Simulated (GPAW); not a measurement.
# Bands by layer and vacuum level of bilayer GeS2, part 4 of 4

Aim: the bands that angle-resolved photoemission would see on bilayer GeS2, and the vacuum level.

GPAW 26.7.0; DFT, PBEsol, PAW datasets of GPAW, plane waves, scalar-relativistic.

So far, gap on the k-mesh (eV): step 2 (the crystal that the slab is cut from) 1.04.

### Step 5. Constant-energy maps

Analysers record intensity over the zone at fixed energy, so the same weights are taken on a square grid of wave vectors.

run.py

```python
import json
import numpy as np
from ase import Atoms
from ase.parallel import paropen
from gpaw import GPAW, PW, FermiDirac, Mixer, MixerDif, setup_paths

setup_paths.insert(0, '.')
atoms = Atoms(['S', 'Ge', 'S', 'S', 'Ge', 'S'],
              cell=[[3.48735, 0.0, 0.0], [0.0, 3.48735, 0.0], [0.0, 0.0, 23.500185]],
              scaled_positions=[[0.5, 0.0, 0.681463], [0.5, 0.5, 0.621077], [0.0, 0.5, 0.560609], [0.5, 0.0, 0.439391], [0.0, 0.0, 0.378923], [-0.0, 0.5, 0.318537]],
              pbc=(True, True, True))
params = dict(mode=PW(420),
              xc='PBEsol',
              kpts={'size': (8, 8, 1), 'gamma': True},
              occupations=FermiDirac(0.02),
              nbands=-9,
              maxiter=200,
              txt='gs.txt',
              mixer=Mixer(0.05, 8, 80))
atoms.calc = calc = GPAW(**params)
atoms.get_potential_energy()
ef = calc.get_fermi_level()
nk, ns = len(calc.get_ibz_k_points()), calc.get_number_of_spins()
out = dict(free=atoms.get_potential_energy(force_consistent=True), ef=ef, nel=calc.get_number_of_electrons(), cell=atoms.cell[:], frac=atoms.get_scaled_positions(wrap=False),
           eig=[[calc.get_eigenvalues(k, s) for k in range(nk)] for s in range(ns)], forces=atoms.get_forces(apply_constraint=False))
out['v'] = calc.get_electrostatic_potential().mean(axis=(0, 1))
kpts = [[0.380033, 0.380033, 0.0], [0.442029, 0.380033, 0.0], [-0.495974, 0.380033, 0.0], [-0.433977, 0.380033, 0.0], ..., [0.0, 0.0, 0.0]]  # list cut here
bands = calc.fixed_density(kpts=kpts, symmetry='off', txt='bands.txt', convergence={'bands': -2})
out['band_e'] = [[bands.get_eigenvalues(k, s) for k in range(len(kpts))] for s in range(ns)]
bands.write('bands.gpw', mode='all')
with paropen('out.json', 'w') as f:
    json.dump(out, f, default=lambda a: a.tolist())
```

Command:

```
gpaw-setup -f PBEsol S > setup.log
gpaw-setup -f PBEsol Ge > setup.log
OMP_NUM_THREADS=1 mpirun -n 4 gpaw python run.py > run.log
```

The program printed:

```text
__  _  _
 | _ |_)|_||  |
 |__||  | ||/\| - 26.7.0

units:  Angstrom and eV
cores:  4
OpenMP: True

Versions:

Paths:

Git-hashes:

OMP_NUM_THREADS: 1

Environment variables:
  GPAW_CPUPY:          False
  GPAW_DEBUG:          False
  GPAW_MPI_BACKEND:    cgpaw
  GPAW_MPI_OPTIONS:    None
  GPAW_NO_C_EXTENSION: False
  GPAW_NO_GPU_MPI:     False
  GPAW_TRACE:          False
  GPAW_USE_GPUS:       False

Input parameters:
  mode=PW(ecut=420.0),
  kpts=MonkhorstPack(size=(8, 8, 1), gamma=True),
  maxiter=200,
  mixer=Pulay(name='pulay', nmaxold=8, beta=0.05, weight=80, sigma=0.015, g_ss=None),
  nbands=-9,
  occupations=Occupations(name='fermi-dirac', width=0.02, fixmagmom=False),
  xc=XC(name='PBEsol')

Diagonalizing LCAO Hamiltonian
Converting LCAO to pw mode
   .--------.
  /|        |
 * |        |
 | |        |
 | |        |
 | |        |
 | |        |
 | |        |
 | |        |
 | |        |
 | |        |
 | |  S     |
 | |   Ge   |
 | |        |
 |S|        |
 | |        |
 | |        |
 | |        |
 | |  S     |
 | |        |
 Ge|        |
 |S|        |
 | |        |
 | |        |
 | |        |
 | |        |
 | |        |
 | |        |
 | |        |
 | .--------.
 |/        /
 *--------*

Atoms  # Å, Bohr magnetons
|   | symbol |        x |        y |         z |    initial magnetic moments |
|---|--------|----------|----------|-----------|-----------------------------|
| 0 |      S | 1.743675 | 0.000000 | 16.014507 | ( 0.0000,  0.0000,  0.0000) |
| 1 |     Ge | 1.743675 | 1.743675 | 14.595424 | ( 0.0000,  0.0000,  0.0000) |
| 2 |      S | 0.000000 | 1.743675 | 13.174415 | ( 0.0000,  0.0000,  0.0000) |
| 3 |      S | 1.743675 | 0.000000 | 10.325770 | ( 0.0000,  0.0000,  0.0000) |
| 4 |     Ge | 0.000000 | 0.000000 |  8.904761 | ( 0.0000,  0.0000,  0.0000) |
| 5 |      S | 0.000000 | 1.743675 |  7.485678 | ( 0.0000,  0.0000,  0.0000) |

Unit cell  # Å
| periodic |        x |        y |         z |   lengths |    angles |
|----------|----------|----------|-----------|-----------|-----------|
|      yes | 3.487350 | 0.000000 |  0.000000 |  3.487350 | 90.000000 |
|      yes | 0.000000 | 3.487350 |  0.000000 |  3.487350 | 90.000000 |
|      yes | 0.000000 | 0.000000 | 23.500185 | 23.500185 | 90.000000 |

Number of symmetries: 4
Symmetry operations  # r_c * U_cc + t_c -> r_c
|   | kind |            matrix            |
|---|------|------------------------------|
| 0 |  E   |  1, 0, 0,  0, 1, 0,  0, 0, 1 |
| 1 |  σ   |  1, 0, 0,  0,-1, 0,  0, 0, 1 |
| 2 |  σ   | -1, 0, 0,  0, 1, 0,  0, 0, 1 |
| 3 |  C2  | -1, 0, 0,  0,-1, 0,  0, 0, 1 |

BZ-sampling:
  Number of BZ points: 64
  Number of IBZ points: 25

  Monkhorst-Pack size: [8, 8, 1]
  Monkhorst-Pack shift: [0.0625, 0.0625, 0.0]

K-points  # in reciprocal-cell coordinates
|     |                                coordinates |     weight |
|-----|--------------------------------------------|------------|
|   0 | (  0.00000000,   0.00000000,   0.00000000) | 0.01562500 |
|   1 | (  0.00000000,   0.12500000,   0.00000000) | 0.03125000 |
|   2 | (  0.00000000,   0.25000000,   0.00000000) | 0.03125000 |
|   3 | (  0.00000000,   0.37500000,   0.00000000) | 0.03125000 |
|   4 | (  0.00000000,   0.50000000,   0.00000000) | 0.01562500 |
|   5 | (  0.12500000,   0.00000000,   0.00000000) | 0.03125000 |
|   6 | (  0.12500000,   0.12500000,   0.00000000) | 0.06250000 |
|   7 | (  0.12500000,   0.25000000,   0.00000000) | 0.06250000 |
|   8 | (  0.12500000,   0.37500000,   0.00000000) | 0.06250000 |
|   9 | (  0.12500000,   0.50000000,   0.00000000) | 0.03125000 |
| ... |                                            |            |
|  24 | (  0.50000000,   0.50000000,   0.00000000) | 0.01562500 |

Plane wave coefficients: 5656
Cutoff: 420.0 eV

Spin-components: 1 (collinear spins)
Bands:           25
Projectors:      30
Spin-degeneracy: 2
Datatype:        complex128

  Storage: CPU
  Wave functions: 55_390_000 bytes (13_847_500 per core)
  Projectors: 55_390_000 bytes (13_847_500 per core)

Parallelization:
  kpt:    4
  domain: 1
  band:   1

Density:
  Valence electrons: 32.0
  Components: 1
  Grid points: [ 18  18 112]
  Charge: 0.0  # |e|

Potential:
  Grid points: [ 18  18 112]

species:
  S:
    name:    Sulfur
    Z:       16.0
    valence: 6
    core:    10
    charge:  0.0  # [|e|]
    compensation charges:
      type: gauss
      rc: 0.24  # [Å]
      lmax: 2
    cutoffs:
      filter: 1.77  # [Å]
      core: 1.66  # [Å]
    projectors
    | kind |    occ | energy [eV] | rcut [Å] |
    |------|--------|-------------|----------|
    |   3s |  2.000 |     -17.192 |    0.974 |
    |   3p |  4.000 |      -6.978 |    0.979 |
    |    s |        |      10.020 |    0.974 |
    |    p |        |      20.234 |    0.979 |
    |    d |        |       0.000 |    0.900 |

    Using partial waves for S as LCAO basis

  Ge:
    name:    Germanium
    Z:       32.0
    valence: 4
    core:    28
    charge:  0.0  # [|e|]
    compensation charges:
      type: gauss
      rc: 0.32  # [Å]
      lmax: 2
    cutoffs:
      filter: 1.77  # [Å]
      core: 3.42  # [Å]
    projectors
    | kind |    occ | energy [eV] | rcut [Å] |
    |------|--------|-------------|----------|
    |   4s |  2.000 |     -11.738 |    1.005 |
    |   4p |  2.000 |      -3.898 |    1.005 |
    |    s |        |      15.473 |    1.005 |
    |    p |        |      23.314 |    1.005 |
    |    d |        |       0.000 |    1.005 |

    Using partial waves for Ge as LCAO basis

Reference energy: -157472.317195  # eV

eigensolver:
  PPCG
  Converge bands: occupied
  niter=2

density mixing:
  Pulay-Mixer
  Linear mixing parameters: 0.05
  Old densities: 8
  Fourier metric: weight=80, sigma=0.015

occupation numbers:
  Fermi-Dirac:
    width: 0.0200  # eV

poisson solver:
  ecut: 3360.0  # eV

xc functional:
  name: PBEsol with 2 nearest neighbor stencil

Initialization done in: 3.801 s

convergence criteria:
- Maximum [total energy] change in last 3 cyles: 0.0005 eV / valence electron
- Maximum integral of absolute [dens]ity change: 0.0001 electrons / valence electron
- Maximum integral of absolute [eigenst]ate change: 4e-08 eV^2 / valence electron
maximum number of iterations: 200

SCF iterations
|iter     |     time |      energy | eigst |  dens |
|---------|----------|-------------|-------|-------|
|iter:   1|       0s |  -29.837724 | -0.10 |       |
|iter:   2|       2s |  -29.701755 | -1.68 | -0.94 |
|iter:   3|       5s |  -29.074326 | -1.84 | -0.97 |
|iter:   4|       7s |  -29.032306 | -2.66 | -1.26 |
|iter:   5|      10s |  -28.993674 | -2.29 | -1.39 |
|iter:   6|      12s |  -29.004572 | -2.98 | -1.79 |
|iter:   7|      15s |  -28.983099 | -3.15 | -1.88 |
|iter:   8|      17s |  -28.983046 | -4.35 | -2.61 |
|iter:   9|      20s |  -28.982932c| -5.42 | -2.79 |
|iter:  10|      22s |  -28.982898c| -5.36 | -2.89 |
|iter:  11|      24s |  -28.982893c| -6.37 | -3.50 |
|iter:  12|      27s |  -28.982894c| -7.11 | -3.65 |
|iter:  13|      29s |  -28.982894c| -7.20 | -3.77 |
|iter:  14|      30s |  -28.982894c| -7.73c| -4.20c|

Converged in 14 steps
SCF loop duration: 32.759 s (2.340 s/step)
Energy contributions relative to reference atoms: (reference = -157472.317195)

Energy contributions:
  Kinetic:          40.906482
  Coulomb:         -39.232198
  Zero:              0.179956
  External:          0.000000
  Xc:              -30.837133
  Entropy:          -0.000000
  Spinorbit:         0.000000
  ----------------------------
  Free energy:     -28.982894
  Extrapolated:    -28.982894

dipole moment: (-33.722848, -33.722848, 0.001475)  # |e|*Ang

Fermi level: -0.470
Eigenvalues  # (at kpt = [0.000, 0.000, 0.000])
| band index |      eig [eV] | occ [0-2] |
|------------|---------------|-----------|
|          0 |       -15.826 |     2.000 |
|        ... |               |           |
|          8 |        -4.147 |     2.000 |
|          9 |        -4.098 |     2.000 |
|         10 |        -3.582 |     2.000 |
|         11 |        -2.752 |     2.000 |
|         12 |        -1.591 |     2.000 |
|         13 |        -1.465 |     2.000 |
|         14 |        -1.404 |     2.000 |
|         15 |        -1.317 |     2.000 |
|         16 |         0.178 |     0.000 |
|         17 |         0.688 |     0.000 |
|         18 |         0.811 |     0.000 |
|         19 |         0.933 |     0.000 |
|         20 |         4.124 |     0.000 |
|         21 |         4.207 |     0.000 |
|         22 |         4.543 |     0.000 |
|         23 |         4.699 |     0.000 |
|         24 |         4.894 |     0.000 |

Gap: 1.189 eV
Transition (v -> c):
  (s=0, k=4, n=15, [0.00, 0.50, 0.00]) -> (s=0, k=0, n=16, [0.00, 0.00, 0.00])
Direct/indirect transitions are different
Direct gap: 1.495 eV
Transition at: (s=0, k=0, n=15, [0.00, 0.00, 0.00])

Forces  # eV/Ang
|       x |       y |        z |
|---------|---------|----------|
| 0.00000 | 0.00000 | -0.01809 |  # S    0
| 0.00000 | 0.00000 | -0.00826 |  # Ge   1
| 0.00000 | 0.00000 |  0.00397 |  # S    2
| 0.00000 | 0.00000 | -0.00412 |  # S    3
| 0.00000 | 0.00000 |  0.00826 |  # Ge   4
| 0.00000 | 0.00000 |  0.01813 |  # S    5

Force computation time: 0.403  # s

timing:  # [seconds]
  Total:  589.385  # ━━━━━━━━━━━━━━━━━━━━━━━━━━━━━━━━━━━━━━━━━━━━━━━━━━━━━━━━
  Init:     2.938  # ╸
  SCF:     32.759  # ━━━
  Forces:   0.403  #

Max RSS: 369.715  # MiB
```

Run time: 9.9 min. Hardware: 4 MPI ranks of Intel Xeon Platinum 8259CL at 2.50GHz (Skylake/Cascade Lake), shared host; 39 min of CPU time.

A(k, E = -0.30 eV), top over kx and ky. Zero: valence-band maximum; centre [0, 0, 0]; axes [1, 0, 0], [0, 1, 0].

Values in eV⁻¹, 12 rows by 16 columns, each cell a mean:
```
0.01 0.01 0.01 0.01 0.02 0.04 0.58 0.56 0.56 0.58 0.04 0.02 0.01 0.01 0.01 0.01
0.01 0.01 0.01 0.01 0.02 0.05 0.74 0.37 0.37 0.74 0.05 0.02 0.01 0.01 0.01 0.01
0.01 0.01 0.01 0.01 0.02 0.04 0.58 0.92 0.92 0.58 0.04 0.02 0.01 0.01 0.01 0.01
0.01 0.01 0.01 0.01 0.02 0.04 0.65 2.70 2.70 0.65 0.04 0.02 0.01 0.01 0.01 0.01
0.05 0.05 0.05 0.05 0.05 0.05 0.18 1.80 1.80 0.18 0.05 0.05 0.05 0.05 0.05 0.05
0.25 0.09 0.10 0.33 0.32 0.48 0.44 0.95 0.95 0.44 0.48 0.32 0.33 0.10 0.09 0.25
0.25 0.09 0.10 0.33 0.32 0.48 0.44 0.95 0.95 0.44 0.48 0.32 0.33 0.10 0.09 0.25
0.05 0.05 0.05 0.05 0.05 0.05 0.18 1.80 1.80 0.18 0.05 0.05 0.05 0.05 0.05 0.05
0.01 0.01 0.01 0.01 0.02 0.04 0.65 2.70 2.70 0.65 0.04 0.02 0.01 0.01 0.01 0.01
0.01 0.01 0.01 0.01 0.02 0.04 0.58 0.92 0.92 0.58 0.04 0.02 0.01 0.01 0.01 0.01
0.01 0.01 0.01 0.01 0.02 0.05 0.74 0.37 0.37 0.74 0.05 0.02 0.01 0.01 0.01 0.01
0.01 0.01 0.01 0.01 0.02 0.04 0.58 0.56 0.56 0.58 0.04 0.02 0.01 0.01 0.01 0.01
```
Columns: kx (Å⁻¹) from -1.12 to 1.12; rows upwards: ky (Å⁻¹) from -1.12 to 1.12.

A(k, E = -0.80 eV), top over kx and ky. Zero: valence-band maximum; centre [0, 0, 0]; axes [1, 0, 0], [0, 1, 0].

Ten even steps from '0' (0.01 eV⁻¹) to '9' (5.94 eV⁻¹):
```
000000040000040000000
000000060000060000000
000000090000090000000
000000060000060000000
000000040000040000000
000000040000040000000
000000030000030000000
111111120000021111111
000000111101111000000
000000002000200000000
000000002000200000000
000000002000200000000
000000111101111000000
111111120000021111111
000000030000030000000
000000040000040000000
000000040000040000000
000000060000060000000
000000090000090000000
000000060000060000000
000000040000040000000
```
Columns: kx (Å⁻¹) from -1.12 to 1.12; rows upwards: ky (Å⁻¹) from -1.12 to 1.12.

Levels are drawn here with a half width of 0.05 eV, so heights of A(k,E) don't compare between steps with other widths.

In the map at -0.30 eV the intensity peaks 0.34 Å⁻¹ from the map's centre (the map runs past the first zone), and 3 % of the points pass 30 % of that peak; the grid step of 0.11 Å⁻¹ is coarse against sharp contours.

### Step 6. Outcome

- ionisation potential: 5.65 eV
- electron affinity (Kohn–Sham): 4.46 eV

The valence top of bilayer GeS2 lies 5.65 eV below the vacuum and the lowest empty level 4.46 eV. The gap on the path is indirect, from a point between Γ and X to Γ. The scalar-relativistic gap is 0.15 eV wider than in the crystal as given, the usual direction, since the bands that disperse along the stacking narrow in few sheets; relaxation of the sheet may add to it. The structure comes from a computed Materials Project entry, not from a measurement. The in-plane lattice is the parent's, not this functional's own, and band edges are sensitive to such strain. The affinity uses the Kohn–Sham gap, which is too small, so the true affinity is lower and the true ionisation potential usually higher.

[Logs are printed without paths, hosts, clocks, repeated set-up lines and the standing remarks that a program may print on its own settings, such as how far it seeks lower states.]

[Hosts, paths, dates, database ids (printed as entryN), source tags and the programs' standing remarks are cut or masked in the printed files.]

[Maps of the electrostatic potential energy from the unnamed code leave out the sawtooth potential of an applied field or a dipole correction, so their vacuum need not be flat; work functions include it.]
